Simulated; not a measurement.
An input for the program (KAgF3 (Cmmm)):

```yaml
crystal:
  lattice:
    - [0.0, 0.02969848, -4.40386103]
    - [0.0, -4.40386103, 0.02969848]
    - [-4.15, 0.0, 0.0]
  atoms:
    - { symbol: K, position: [0.0, 0.0, 0.5] }
    - { symbol: Ag, position: [0.5, 0.5, 0.0] }
    - { symbol: F, position: [0.5, 0.0, 0.0] }
    - { symbol: F, position: [0.0, 0.5, 0.0] }
    - { symbol: F, position: [0.5, 0.5, 0.5] }
kpoints:
  mp_grid: { grid: [8, 8, 8] }
  band_path:
    path:
      - [[0.0, 0.0, 0.0], [-0.5, 0.5, 0.0], [-0.49334631, 0.50665369, 0.0]]
      - [[0.49334631, 0.49334631, 0.0], [0.0, 0.0, 0.0], [0.0, 0.0, 0.5], [0.49334631, 0.49334631, 0.5]]
      - [[-0.49334631, 0.50665369, 0.5], [-0.5, 0.5, 0.5], [-0.5, 0.5, 0.0]]
      - [[0.0, 0.0, 0.0], [0.0, 0.5, 0.0], [0.0, 0.5, 0.5], [0.0, 0.0, 0.5], [-0.5, 0.5, 0.5]]
    npoints: 10
hamiltonian:
  xc: lda
scf:
  occupations: { method: gaussian, width: 0.08 }
  n_extra_bands: 19
  max_iter: 150
output:
  eigenvalues: true
  forces: true
  stress: true
  fatbands: true
  write_density: true
  write_potential: true
  elf: true
  volumetric_format: npy
```

```sh
dft run input.yaml --threads 4 --pin off --max-ram 9216MiB --backend cpu --events-out ev --progress --plain --runs-dir out
```

Question: Estimate wall time and host memory on 4 threads of Arm Neoverse N1, shared host.

It took 16 s; on shared hardware allow 7.8 s to 31 s. Peak host memory was 0.60 GiB. The sizes that set the cost: 1585 plane waves a state, 105 irreducible k points and 8 SCF cycles.

[Paths, hosts, dates, memory and timing lines, banners, echoed tables and standing remarks are left out of the program output.]

[Logs are printed without paths, hosts, clocks, repeated set-up lines and the standing remarks that a program may print on its own settings, such as how far it seeks lower states.]

[Runs of the session that timed out or met a known fault of the program may be left out.]

[Hosts, paths, dates, database ids (printed as entryN), source tags and the programs' standing remarks are cut or masked in the printed files.]
